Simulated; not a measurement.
# Sharvin conductance of V (Im-3m)

Wanted: the ballistic conductance of V (Im-3m) along low-index directions, as a figure of merit for narrow wires.

Method: plane-wave DFT, PBE, PAW files; ballistic transport by layer matching (Landauer), zero bias.

## Step 1: Starting point

It takes space group Im-3m (No. 229, cubic). The conventional cell has a = 3.026 Å, b = 3.026 Å, c = 3.026 Å, α = 90.00°, β = 90.00°, γ = 90.00°. Nearest to V lie 8 V at 2.62 Å.

## Step 2: The bulk crystal

A single point of the primitive cell comes first: the pressure and the density of states show where the cell and the Fermi level stand, and the states by energy give velocity sums over the whole Fermi surface.

input.yaml

```yaml
crystal:
  lattice:
    - [-1.513, 1.513, 1.513]
    - [1.513, -1.513, 1.513]
    - [1.513, 1.513, -1.513]
  atoms:
    - { symbol: V, position: [0.0, 0.0, 0.0] }
hamiltonian:
  xc: pbe
scf:
  occupations: { method: fermi_dirac, width: 0.1 }
kpoints:
  mp_grid: { grid: [19, 19, 19] }
output:
  states_by_energy: { minimum_broadening: 0.025 }
  dos: { projected: false, e_range: [-8, 6], de: 0.05 }
  forces: true
  stress: true
  write_potential: true
  write_density: true
  volumetric_format: npy
  elf: true
```

Started as:

```bash
$ dft run input.yaml --threads 4 --pin off --max-ram 14336MiB --backend cpu --events-out ev --progress --plain --runs-dir out
```

Numbers of over 12 decimals in the logs are rounded to 6 here.

Output:

```text
Engine: dft, aarch64-unknown-linux-gnu
Pseudopotentials: kind: paw
Pseudopotential: V, paw, valence charge 13, recommended cutoff 420 eV (normal), V.paw
Functional definition: PBE
  parameter kappa = 0.804
  parameter beta = 0.066725
  exchange = pbe_x(kappa = kappa, mu = beta*pi^2/3)
  correlation = pbe_c(beta = beta)
Crystal: 1 atoms, lattice volume = 13.854 Å³
Basis set: ecut = 420 eV, 249 PW (Γ), exchange–correlation on 36×36×36 points (8 copies of the dense FFT grid, shifted against one another)
Bands: 11, of which v1, the nominal top of the filled ones, is band 7 counted from 1 (6 counted from 0)
Symmetry: 48 space group operations
Space group: Im-3m (ITA 229), of the structure as read, at distance tolerance 2.4e-5 Å
k-points: 220 of 6859
Non-local potential: V, projectors of the file, l = 0: 3, l = 1: 2, l = 2: 3, l = 3: 1
PAW form: soft (Blöchl's): semilocal exchange-correlation on the pseudo side does not see the compensation charge
PAW one-centre angular grid: V, 590 points (default); XC on 64 Gauss nodes
Initial density: superposition of atomic densities (neutral atoms: chi_scale 0, normalization atom), corrected by the library's trained network
Initial wavefunctions: pseudopotential atomic-orbital guess
Functional: x = pbe(κ = 0.804, μ = 0.219515), c = pbe(β = 0.066725)
SCF iter   1: F=—  HF=-2912.434422 eV  |F-HF|=—  |Δ(HF+E_count)|=         —  Δρ=3.83e-3  dr2=5.72e-4  ethr=1.77e-3  ⟨swp⟩=4.0  Hψ=12173  notcnv=0
preconditioner: auto → none  [metal: Δε(μ)=0.003 eV  Ē_g=6.560 eV  σ=0.100 eV  W_gap=0.01  n_scr=0 (ndim 8)  ℏωp=22.3 eV  f_vac=0.000  D(μ)=1.79/eV (n_scr^D=18)]
SCF iter   2: F=—  HF=-2912.434403 eV  |F-HF|=—  |Δ(HF+E_count)|=   1.84e-5  Δρ=1.93e-3  dr2=1.46e-4  ethr=4.40e-6  ⟨swp⟩=1.0  Hψ=4182  notcnv=0
SCF iter   3: F=—  HF=-2912.434456 eV  |F-HF|=—  |Δ(HF+E_count)|=   5.22e-5  Δρ=1.29e-4  dr2=2.06e-6  ethr=1.12e-6  ⟨swp⟩=1.0  Hψ=2416  notcnv=0
SCF iter   4: F=—  HF=-2912.434449 eV  |F-HF|=—  |Δ(HF+E_count)|=   6.38e-6  Δρ=8.59e-5  dr2=7.51e-7  ethr=1.58e-8  ⟨swp⟩=2.2  Hψ=3652  notcnv=0
iter 5 did not close the SCF: its close was put off for the readings that it lacked (scf_convergence_deferred on its scf_iter line)
SCF iter   5: F=-2912.434449 eV  HF=-2912.434449 eV  |F-HF|=6.57e-8  |Δ(HF+E_count)|=   2.49e-7  Δρ=2.36e-5  dr2=5.90e-8  ethr=5.78e-9  ⟨swp⟩=2.7  Hψ=3477  notcnv=0
SCF iter   6: F=-2912.434449 eV  HF=-2912.434449 eV  |F-HF|=1.97e-9  |Δ(HF+E_count)|=   2.13e-8  Δρ=3.96e-6  dr2=1.69e-9  ethr=4.54e-10  ⟨swp⟩=4.0  Hψ=11026  notcnv=0
SCF 1 converged in 6 iterations: F = -2912.434449 eV  dr2 = 1.69e-9
  greatest PAW one-centre occupation: 1.000 electrons in one spin orbital (limit 2), on the V atom at site 0 (counted from 0), in its partial waves of l = 0
NSCF: frozen V_eff on 8 k-points
SCF converged after 6 iterations
Free energy (F): -2912.434449 eV
Harris-Foulkes:  -2912.434449 eV  (|F-HF|=1.97e-9)
Internal energy: -2912.375987 eV  (E = F + TS)
E sigma→0 (E₀):  -2912.405218 eV
Entropy (-TS):   -0.058462 eV (-58.462 meV/atom)
Fermi energy:    16.017193 eV
--- Per-component energies (eV) ---
  E_band       = -151.460479
  E_kinetic    = 335.655190
  E_local      = -913.494758  (includes V_loc(G=0)·N_el)
  E_nonlocal   = -45.706997
  E_hartree    = 417.331825
  E_xc         = -130.257892
  E_vxc        = -165.114136  (∫ρ·V_xc dr)
  E_paw        = -1112.549267  (= ΣΔE_a)
  E_vpaw       = -197.465383  (= ΣTr[D̂ρ^β])
  E_aug_tail   = 0.000255  (compensation charges beyond the density's cutoff)
  E_ewald      = -1463.354343
  E_smearing   = -0.058462  (= −TS)
  E_closure    = -0.000000  (closes the sum)
  Σ components = -2912.434449   (vs F -2912.434449, Δ=0.00e0)
--- Forces (eV/Å), atoms counted from 1 ---
  atom   1  V     -0.00000000     0.00000000     0.00000000
  max |Σ_I F_I| component: 7.60e-32 eV/Å
--- Stress (GPa, compression-positive) ---
       -4.684753       0.000000      -0.000000
        0.000000      -4.684753      -0.000000
       -0.000000       0.000000      -4.684753
  P = ⅓ Tr σ = -4.6848 GPa (-46.848 kbar)
--- Band table (eV; the first three rows and the last of 220) ---
  k-point 0: bands = [... 3 lower, -21.0669, 9.4658, 16.4074, 16.4074, 16.4074, 18.3528, 18.3528, 36.3088]
  k-point 1: bands = [... 3 lower, -21.0671, 9.5751, 16.3614, 16.3983, 16.4846, 18.2992, 18.3558, 36.0801]
  k-point 2: bands = [... 3 lower, -21.0675, 9.8953, 16.2305, 16.3574, 16.7121, 18.1711, 18.3664, 35.4148]
  k-point 219: bands = [... 3 lower, -21.6293, 13.1579, 13.1590, 19.5137, 19.5137, 19.5754, 25.6910, 26.0847]
```

Run time: 38 s. Hardware: 4 threads of Arm Neoverse V1, shared host; peak memory 0.92 GiB.

This run has no spin polarisation, although V can carry a moment.

This step gave:

```yaml
free_energy: -2912.4344 eV
energy_at_zero_smearing: -2912.4052 eV
fermi_energy: 16.02 eV
pressure: -4.685 GPa
```

The density of states has structure finer than the step of the table below, so its rows give means over 0.5 eV, whole bins alone (the curve runs from -8 to 2.6 eV). Peaks (eV: height): -2.15: 1.85, -1.10: 2.84, -0.20: 2.76.

Cut short of the highest computed levels, where the bands run out. The density of states by energy, zero at the Fermi level; means over each step:

energy (eV), density of states (states/eV a cell) and a bar:
```
     -7.0       0.00 
     -6.5       0.01 
     -6.0       0.06 #
     -5.5       0.08 #
     -5.0       0.11 ##
     -4.5       0.15 ##
     -4.0       0.20 ###
     -3.5       0.30 ####
     -3.0       0.73 ##########
     -2.5       1.18 ################
     -2.0       1.24 ################
     -1.5       0.65 #########
     -1.0       2.25 ##############################
     -0.5       1.95 ##########################
      0.0       1.96 ##########################
      0.5       0.70 #########
      1.0       0.54 #######
      1.5       1.11 ###############
      2.0       2.08 ############################
```

Electrostatic potential energy in the ac plane of the conventional cell at fractional y = 0.000, with atoms of V within 0.2 Å of it. With pseudopotentials it is smooth inside the atoms' cores, unlike the true potential.

Ten even steps from '0' (-15 eV) to '9' (18 eV), each cell a mean:
```
21005899983001
00026899985100
00158999997410
34579999998753
78899999999988
99999999999999
99999999999999
99999999999999
88899999999988
45689999999865
01258999997520
00026899985100
21015899984001
32004899973002
```
Columns run along a (3.0 Å; values clipped at the 3rd and 97th percentile), rows up along c (3.0 Å), edges of the conventional cell, whose origin can differ from the input's. Atoms in or near the plane, at fractional coordinates: V at (0.00, 0.00).

Valence density in the ac plane of the conventional cell at fractional y = 0.000, with atoms of V within 0.2 Å of it. It is the smooth field of the valence electrons, not physical close to the nuclei.

Ten even steps from '0' (0 e/Å³) to '9' (16 e/Å³), each cell a mean:
```
86310000000147
53200000000024
11000000000001
00000000000000
00000000000000
00000000000000
00000000000000
00000000000000
00000000000000
00000000000000
11000000000001
43100000000023
76310000000136
97410000000158
```
Columns run along a (3.0 Å), rows up along c (3.0 Å), edges of the conventional cell, whose origin can differ from the input's. Atoms in or near the plane, at fractional coordinates: V at (0.00, 0.00).

ELF in the ac plane of the conventional cell at fractional y = 0.000, with atoms of V within 0.2 Å of it. It is the smooth field of the valence electrons, not physical close to the nuclei.

Ten even steps from '_' (0.15) to '@' (0.74), each cell a mean:
```
@@@@%%==____--==::__..**@@@@
@@@@##--__..--++--____==##@@
**++--..__::++**==::__..==**
....____::==++**++--..____..
____..::==++++++++++--::____
::::--==++++++==++++++==--::
====++****++======++****++==
::--==++++++====++++++++----
____..--==++++++++++==::..__
________::==++**++==::______
++==::____--++**==::__..--==
@@%%**::__..==++--..__--##%%
@@@@%%==____--==::__..++@@@@
@@@@@@++____::==::__..**@@@@
```
Columns run along a (3.0 Å), rows up along c (3.0 Å), edges of the conventional cell, whose origin can differ from the input's. Atoms in or near the plane, at fractional coordinates: V at (0.00, 0.00).

The pressure of -4.7 GPa shows that this functional would shrink the cell, by an amount that the stiffness sets; the lattice is kept as given.

## Step 3: Current along the normal of (100)

The cell is set up so that its first two vectors span the (100) plane. A perfect crystal passes every channel, so the count of right-moving states at the Fermi level is the result. The mesh across the current, 28×28, is finer than the density's, because channels open and close sharply across the zone. Energies from -0.27 to 0.27 eV in steps of 0.036 eV cover the slope of the Fermi function at 300 K, so the program can form a conductance.

System of this step: V. The structure is cubic, space group Im-3m (No. 229). Conventional cell: a = 3.026 Å, b = 3.026 Å, c = 3.026 Å, α = 90.00°, β = 90.00°, γ = 90.00°. Nearest to V lie 8 V at 2.62 Å. built on the (1 0 0) plane.

input.yaml

```yaml
crystal:
  lattice:
    - [3.026, 0.0, 0.0]
    - [0.0, 3.026, 0.0]
    - [0.0, 0.0, 3.026]
  atoms:
    - { symbol: V, position: [0.0, 0.0, 0.0] }
    - { symbol: V, position: [0.5, 0.5, 0.5] }
hamiltonian:
  xc: pbe
scf:
  occupations: { method: fermi_dirac, width: 0.1 }
kpoints:
  mp_grid: { grid: [13, 13, 13] }
output:
  transmission:
    leads: [[0, 0]]
    kmesh: [28, 28]
    e_range: [-0.27, 0.27]
    de: 0.036
```

Output:

```text
[...]
Crystal: 2 atoms, lattice volume = 27.708 Å³
Basis set: ecut = 420 eV, 515 PW (Γ)
Bands: 17, of which v1, the nominal top of the filled ones, is band 13 counted from 1 (12 counted from 0)
Symmetry: 96 space group operations
[...]
k-points: 84 of 2197
[...]
SCF iter   1: F=—  HF=-5824.867935 eV  |F-HF|=—  |Δ(HF+E_count)|=         —  Δρ=3.87e-3  dr2=1.17e-3  ethr=1.77e-3  ⟨swp⟩=3.6  Hψ=5147  notcnv=0
[...]
SCF iter   6: F=-5824.868357 eV  HF=-5824.868357 eV  |F-HF|=1.82e-10  |Δ(HF+E_count)|=  7.52e-10  Δρ=1.28e-6  dr2=2.87e-10  ethr=1.25e-11  ⟨swp⟩=1.0  Hψ=3196  notcnv=0
SCF 1 converged in 6 iterations: F = -5824.868357 eV  dr2 = 2.87e-10
[...]
transmission: 48 of 480 steps passed
transmission: 96 of 480 steps passed
[...]
transmission: 480 of 480 steps passed
SCF converged after 6 iterations
Free energy (F): -5824.868357 eV
[...]
Internal energy: -5824.750448 eV  (E = F + TS)
E sigma→0 (E₀):  -5824.809403 eV
Entropy (-TS):   -0.117909 eV (-58.955 meV/atom)
Fermi energy:    16.018012 eV
[...]
--- Band table (eV; the first three rows and the last of 84) ---
  k-point 0: bands = [... 9 lower, 13.1284, 13.1284, 16.4072, 16.4072, 16.4072, 18.3525, 18.3525, 19.5996]
  k-point 1: bands = [... 9 lower, 13.1911, 13.1928, 16.3993, 16.3993, 16.4486, 18.2612, 18.3869, 19.4205]
  k-point 2: bands = [... 9 lower, 13.3664, 13.3776, 16.3832, 16.3832, 16.5711, 17.9953, 18.4849, 18.9725]
  k-point 83: bands = [... 9 lower, 14.8266, 14.8266, 15.0017, 15.0017, 15.0324, 18.7454, 18.7454, 18.7458]
--- Transmission ---
  basis      : 81 plane waves across, 4 finite elements along
  points     : 120, standing for a mesh of 28 x 28
  filling    : by the input's occupations and mesh, since the crystals that have channels conduct as metals do. If one of these is a semiconductor, that mesh has misplaced its level
  energies   : 16 from -0.270000 to 0.270000 eV about the Fermi level, 0.036000 eV apart; the leads are filled to 0.000000 eV, and channels, transmission and decay are at 0.018000 eV
  crystal 0  : V2, at the sites [0, 0], period 3.0260 Å: whole cells are its period
    offset         : up to 0.0000 Å between an atom of the period and one for which it stands
    filled         : 20.3 meV over the level at which it is neutral
    channels       : 2.381378e0 a spin
    conductance    : 2.0964e15 S/m² at 300 K; may be off by some 0.0 % by where its bands' edges are placed, 2.5 % from the k-mesh, 2.4 % from the distance to neutral
    slowest decay  : 0.0408 /Å at (0.4643, 0.2500)
```

Wall time 47 s (4 threads); peak memory 0.33 GiB; 2.6 min of CPU time.

Numbers from this step:

```
free energy                                : -5824.8684 eV
energy at zero smearing                    : -5824.8094 eV
cell area                                  : 9.157 Å²
ballistic conductance of the lead          : 2.10e15 S/m²
estimated errors of the lead's conductance : 0, 2.5, 2.4 % (band edges, k-mesh, distance from neutral)
lead conductance per cell                  : 2.478 G₀
```

Per spin. Open channels, zone mean, lead against energy, zero at the Fermi level:

```
energy (eV)  open channels, zone mean, lead
     -0.270                            2.80
     -0.234                            2.90
     -0.198                            2.83
     -0.162                            2.85
     -0.126                            2.79
     -0.090                            2.72
     -0.054                            2.67
     -0.018                            2.52
      0.018                            2.38
      0.054                            2.34
      0.090                            2.25
      0.126                            2.20
      0.162                            2.10
      0.198                            1.97
      0.234                            1.90
      0.270                            1.79
```

Open channels over k1 and k2. At -0.0180 eV from the Fermi level (the log's summary may quote the solved energy on the other side of it).

Values, 12 rows by 16 columns, each cell a mean:
```
2.00 2.00 1.84 0.94 1.47 3.14 3.98 4.39 4.57 4.16 3.78 2.59 0.73 1.43 1.96 2.00
2.00 1.63 1.08 1.00 0.84 1.82 4.18 5.00 5.00 4.92 3.12 1.24 0.84 1.00 1.27 1.88
1.14 0.65 0.88 1.00 1.18 1.84 2.92 3.78 4.14 3.41 2.35 1.61 1.00 1.00 0.69 0.90
2.47 2.80 1.51 1.39 2.00 2.24 2.88 3.00 3.00 3.00 2.63 2.06 1.82 1.24 2.04 2.90
4.00 4.00 4.27 3.33 2.71 2.96 2.47 1.57 1.57 1.82 2.84 2.84 2.71 4.02 4.12 4.00
4.00 4.78 5.00 4.84 3.00 3.00 1.57 1.00 1.00 1.00 2.43 3.00 3.73 4.96 4.98 4.37
4.00 4.49 4.96 4.35 3.00 3.00 1.73 1.00 1.00 1.08 2.51 3.00 3.37 4.84 4.84 4.18
3.55 3.59 3.02 2.41 2.29 2.73 2.92 2.43 2.43 2.59 2.96 2.47 2.29 2.65 3.27 3.71
2.06 1.53 0.96 1.08 1.76 2.04 2.76 3.00 3.00 3.00 2.37 2.00 1.39 1.02 1.02 1.96
1.14 1.10 1.00 1.00 1.00 1.57 3.57 4.63 5.00 4.27 2.61 1.18 1.00 1.00 1.02 1.14
2.00 1.92 1.37 1.00 0.84 2.55 4.06 4.88 5.00 4.63 3.45 1.94 0.59 1.08 1.63 2.00
2.00 2.00 1.98 0.88 1.90 2.92 4.00 4.08 4.14 4.02 3.80 2.33 1.04 1.65 2.00 2.00
```
Columns: k1 (b1) from -0.5 to 0.464; rows upwards: k2 (b2) from -0.5 to 0.464.

K parallel (0, 0); listed up to 1.5 Å⁻¹. Im kz of the slowest decaying states against energy, zero at the Fermi level:

| energy (eV) | decay 1 (Å⁻¹) | decay 2 (Å⁻¹) | decay 3 (Å⁻¹) | decay 4 (Å⁻¹) |
| --- | --- | --- | --- | --- |
| -0.270 | 0.461 | 0.621 | 0.656 | 1.09 |
| -0.234 | 0.463 | 0.604 | 0.643 | 1.08 |
| -0.198 | 0.465 | 0.587 | 0.630 | 1.08 |
| -0.162 | 0.467 | 0.570 | 0.616 | 1.07 |
| -0.126 | 0.469 | 0.552 | 0.601 | 1.06 |
| -0.090 | 0.471 | 0.533 | 0.585 | 1.06 |
| -0.054 | 0.473 | 0.513 | 0.568 | 1.05 |
| -0.018 | 0.474 | 0.492 | 0.550 | 1.05 |
| 0.018 | 0.471 | 0.476 | 0.531 | 1.04 |
| 0.054 | 0.448 | 0.478 | 0.511 | 1.03 |
| 0.090 | 0.424 | 0.479 | 0.489 | 1.03 |
| 0.126 | 0.398 | 0.465 | 0.481 | 1.02 |
| 0.162 | 0.370 | 0.437 | 0.482 | 1.01 |
| 0.198 | 0.340 | 0.406 | 0.484 | 1.01 |
| 0.234 | 0.307 | 0.370 | 0.485 | 1.00 |
| 0.270 | 0.269 | 0.325 | 0.487 | 0.995 |

The program's largest error estimate for it is 2.5 %, from the k-mesh.

By hand: G/A = G0 N/A = 7.748×10⁻⁵ S × 2.478 / 9.157×10⁻²⁰ m² = 2.10×10¹⁵ S/m², with N the thermal mean of the channels per spin.

(Part 1 of 3 ends here.)

[Logs are printed without paths, hosts, clocks, repeated set-up lines and the standing remarks that a program may print on its own settings, such as how far it seeks lower states.]

[Hosts, paths, dates, database ids (printed as entryN), source tags and the programs' standing remarks are cut or masked in the printed files.]
